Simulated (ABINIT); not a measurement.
**How slowly RPA converges: RbCl (Fm-3m)**

How does the RPA correlation energy of RbCl (Fm-3m) approach its basis limit?

Method: LDA and many-body steps on it, plane waves, in ABINIT 10.8.3.

This is a report of a sequence of runs, with most program output left out.

The database entry behind the starting cell differs from later determinations by our own check (about 0.5 % short), so it need not match the best structure at ambient conditions.

### 1. The starting structure

The structure is cubic, space group Fm-3m (No. 225). The conventional cell has a = 6.548 Å, b = 6.548 Å, c = 6.548 Å, α = 90.00°, β = 90.00°, γ = 90.00°. Nearest to Rb lie 6 Cl at 3.27 Å. Nearest to Cl lie 6 Rb at 3.27 Å. Farther neighbours and most contacts between anions are not listed.

The cell and positions come from the Crystallography Open Database and are kept as given unless a step says otherwise.

### 2. Empty states on the mesh, 4×4×4 mesh, 608 bands

This step: ABINIT 10.8.3; DFT, LDA, plane waves, norm-conserving pseudopotentials.

The sums over transitions need many empty states on a uniform mesh; this step solves for them.

Contents of run.abi:

```
acell 3*1.0 Angstrom
rprim 
  0.000000000000 3.274000000000 3.274000000000
  3.274000000000 0.000000000000 3.274000000000
  3.274000000000 3.274000000000 -0.000000000000
ntypat 2
znucl 37 17
natom 2
typat 1 2
xred 
  0.000000000000 0.000000000000 0.000000000000
  0.500000000000 0.500000000000 0.500000000000
pp_dirpath "pseudos"
pseudos "Rb.upf, Cl.upf"
ecut 24
ngkpt 4 4 4
nshiftk 1
shiftk 0 0 0
kptopt 1
chksymbreak 0
irdden 1
istwfk *1
nband 608
prtvol 0
optdriver 6
gwr_task "HDIAGO"
paral_kgb 0
occopt 1
indata_prefix "in"
outdata_prefix "out"
tmpdata_prefix "tmp"
```

Command:

```sh
$ OMP_NUM_THREADS=1 mpirun -n 4 abinit run.abi > log
```

The job ended after 16 s (4 MPI ranks of AMD EPYC 9R45, shared host; peak memory 1.9 GiB; 61 s of CPU time).

This step gave:

* gap: 4.595 eV
* k of the valence top: 0, 0, 0
* k of the conduction bottom: 0, 0, 0
* least direct gap: 4.595 eV
* k points computed: 8
* lowest point of the top converged band, above the valence top: 234.0127 eV

On this mesh the gap is 4.595 eV.

The density comes from a self-consistent run that is not shown.

### 3. RPA energy: 4×4×4 mesh, 105 bands, screening to 87.1 eV

The RPA dielectric matrix is built and inverted for each q.

This step: RPA screening on LDA, plane waves, norm-conserving pseudopotentials.

run.abi: that of step 2 with these lines changed.

```diff
@@ -20,10 +20,15 @@
 chksymbreak 0
-irdden 1
 istwfk *1
-nband 608
-prtvol 0
-optdriver 6
-gwr_task "HDIAGO"
-paral_kgb 0
 occopt 1
+irdwfk 1
+optdriver 3
+nband 105
+ecuteps 3.2
+inclvkb 2
+awtr 1
+symchi 1
+gwcalctyp 1
+nfreqre 0
+nfreqim 8
+gwrpacorr 1
 indata_prefix "in"
```

Elapsed: 10 s, on 4 MPI ranks; peak memory 0.72 GiB; 40 s of CPU time.

Numbers from this step:

- ε∞ with local fields, on this mesh, along the program's q direction: 2.312
- the same without local fields: 2.736
- plasma frequency: 17.73 eV
- plane waves in the screening matrix: 137
- RPA correlation energy: -14.54 eV

Local fields lower ε∞ by 16 %.

### 4. RPA energy: 4×4×4 mesh, 217 bands, screening to 144.2 eV

run.abi: that of step 3 with these lines changed.

```diff
@@ -24,4 +24,4 @@
 optdriver 3
-nband 105
-ecuteps 3.2
+nband 217
+ecuteps 5.3
 inclvkb 2
```

The job ended after 36 s (4 MPI ranks; peak memory 1.3 GiB; 2.4 min of CPU time).

This step gave:

```
ε∞ with local fields, on this mesh, along the program's q direction : 2.310
the same without local fields                                       : 2.737
plasma frequency                                                    : 17.73 eV
plane waves in the screening matrix                                 : 283
RPA correlation energy                                              : -18.39 eV
```

### 5. RPA energy: 4×4×4 mesh, 392 bands, screening to 215 eV

run.abi: that of step 4 with these lines changed.

```diff
@@ -24,4 +24,4 @@
 optdriver 3
-nband 217
-ecuteps 5.3
+nband 392
+ecuteps 7.9
 inclvkb 2
```

Run time: 4.1 min. Hardware: 4 MPI ranks; peak memory 2.4 GiB.

Numbers from this step:

- ε∞ with local fields, on this mesh, along the program's q direction: 2.310
- the same without local fields: 2.737
- plasma frequency: 17.73 eV
- plane waves in the screening matrix: 531
- RPA correlation energy: -20.70 eV

### 6. RPA energy: 4×4×4 mesh, 600 bands, screening to 288.4 eV

run.abi: that of step 5 with these lines changed.

```diff
@@ -24,4 +24,4 @@
 optdriver 3
-nband 392
-ecuteps 7.9
+nband 600
+ecuteps 10.6
 inclvkb 2
```

The job ended after 14 min (4 MPI ranks; peak memory 3.6 GiB).

This step gave:

```yaml
eps_infinity_with_local_fields_on_this_mesh_along_the_program_s_q_direction: 2.310
the_same_without_local_fields: 2.737
plasma_frequency: 17.73 eV
plane_waves_in_the_screening_matrix: 749
rpa_correlation_energy: -21.66 eV
```

### 7. RPA energy: 4×4×4 mesh, 217 bands, screening to 136.1 eV, 14 frequencies

run.abi: that of step 6 with these lines changed.

```diff
@@ -24,4 +24,4 @@
 optdriver 3
-nband 600
-ecuteps 10.6
+nband 217
+ecuteps 5
 inclvkb 2
@@ -31,3 +31,3 @@
 nfreqre 0
-nfreqim 8
+nfreqim 14
 gwrpacorr 1
```

It took 41 s on 4 MPI ranks; peak memory 1.1 GiB.

Numbers from this step:

* ε∞ with local fields, on this mesh, along the program's q direction: 2.311
* the same without local fields: 2.737
* plasma frequency: 17.73 eV
* plane waves in the screening matrix: 259
* RPA correlation energy: -18.19 eV

### 8. The rungs together

Times are wall times on 4 MPI ranks of AMD EPYC 9R45, shared host, good to a factor of about two.

```csv
bands,cutoff (eV),plane waves,frequencies,E_c (eV/atom),time
105,87.1,137,8,-7.272,10 s
217,144.2,283,8,-9.197,36 s
392,215,531,8,-10.351,4.1 min
600,288.4,749,8,-10.829,14 min
217,136.1,259,14,-9.093,41 s
```

### 9. Summary of results

| Item | Value |
| --- | --- |
| 4×4×4 mesh, 105 bands, screening to 87.1 eV | -7.272 eV/atom |
| 4×4×4 mesh, 217 bands, screening to 144.2 eV | -9.197 eV/atom |
| 4×4×4 mesh, 392 bands, screening to 215 eV | -10.351 eV/atom |
| 4×4×4 mesh, 600 bands, screening to 288.4 eV | -10.829 eV/atom |
| limit by the two highest rungs | -11.69 eV/atom |

**Reading.** Rows off the diagonal of bands and cutoff are checks and stay out of the ladder. The energy is still falling: −0.477 eV/atom over the last rung. A line in cutoff^(−3/2) puts the limit near -11.69 eV/atom, 8 % beyond the top rung; the pair below gives -11.76, so the estimate is rough. The value holds the valence electrons of these pseudopotentials alone, on one mesh; differences between structures converge far faster than the total.

[Paths, hosts, dates, memory and timing lines, banners, echoed tables and standing remarks are left out of the program output.]

[Logs are printed without paths, hosts, clocks, repeated set-up lines and the standing remarks that a program may print on its own settings, such as how far it seeks lower states.]

[Runs of the session that timed out or met a known fault of the program may be left out.]

[Hosts, paths, dates, database ids (printed as entryN), source tags and the programs' standing remarks are cut or masked in the printed files.]

[G0W0 gaps are taken among the corrected bands and points alone; a level outside them can change the order at an edge.]

[Where the unnamed code stands beside ABINIT at settings called matched, ABINIT's density can come from a denser mesh and the files from another edition; pairs whose starting gaps differed by over 0.03 eV were left out, so agreement reads better than it is.]
